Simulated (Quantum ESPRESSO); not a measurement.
# PbF2 (Fluorocronite): electronic free energy of the static lattice less the lowest against volume, fitted and tested on a withheld row

The database entry behind the starting cell differs from later determinations by our own check (0.1 to 0.3 % short, probably kX units), so it need not match the best structure at ambient conditions.

System: PbF2 (Fluorocronite), 1 Pb and 2 F in the cell, space group Fm-3m. From the study “PbF2 (Fluorocronite): a worked LO-TO splitting”.

Method: DFT LDA, scalar-relativistic, plane waves, PseudoDojo norm-conserving pseudopotentials (Quantum ESPRESSO 7.5). Settings shared by all rows: cutoff 92 Ry, 8×8×8 k-mesh, fixed occupations, SCF threshold 1.00e-12 Ry.

Each row is one run; the cell is scaled evenly and the fractional positions agree within 0.0002.

Results; the value marked ? is withheld (times on 4 MPI ranks of Intel Xeon Platinum 8259CL at 2.50GHz (Skylake/Cascade Lake), shared host):

| volume (Å³/atom) | electronic free energy of the static lattice less the lowest (meV/atom) | time |
| --- | --- | --- |
| 15.372 | 18.25 | 16 s |
| 15.862 | ? | 15 s |
| 16.353 | 0.00 | 16 s |
| 16.844 | 3.80 | 16 s |
| 17.334 | 14.42 | 17 s |

Choose a law, fit it, and give the withheld electronic free energy of the static lattice less the lowest (volume = 15.862 Å³/atom).

**Law.** Energy against volume follows the Birch–Murnaghan form, which is a polynomial in the Eulerian strain: second order (which fixes B′ at 4), a parabola in t = (V/16.353)^(−2/3) − 1. In symbols, E = c0 + c1 t + c2 t², with electronic free energy of the static lattice less the lowest in meV/atom.

**Fit.** Least squares on 4 rows gives c0 = 0.033402, c1 = 6.9265 and c2 = 10108.2.

| volume (Å³/atom) | t | computed | fit | computed − fit |
| --- | --- | --- | --- | --- |
| 15.372 | 0.042105 | 18.25 | 18.245 | 0.005 |
| 16.353 | 0 | 0.00 | 0.033 | -0.033 |
| 16.844 | -0.019529 | 3.80 | 3.753 | 0.047 |
| 17.334 | -0.038094 | 14.42 | 14.438 | -0.018 |

The slope vanishes at t = -3.43e-4, so the minimum lies at V = 16.353 × (1 + t)^(−3/2) = 16.36 Å³/atom. There B = V d²E/dV² = (4/9)(1 + t)² (d²E/dt²) / V = 87.9 GPa.

**Prediction.** At volume = 15.862 Å³/atom, t = 0.020531, so the law predicts 4.437 meV/atom. The computed value is 4.30 meV/atom, 0.137 below the prediction. The row lies between fitted rows, so this is an interpolation.

[Hosts, paths, dates, database ids (printed as entryN), source tags and the programs' standing remarks are cut or masked in the printed files.]
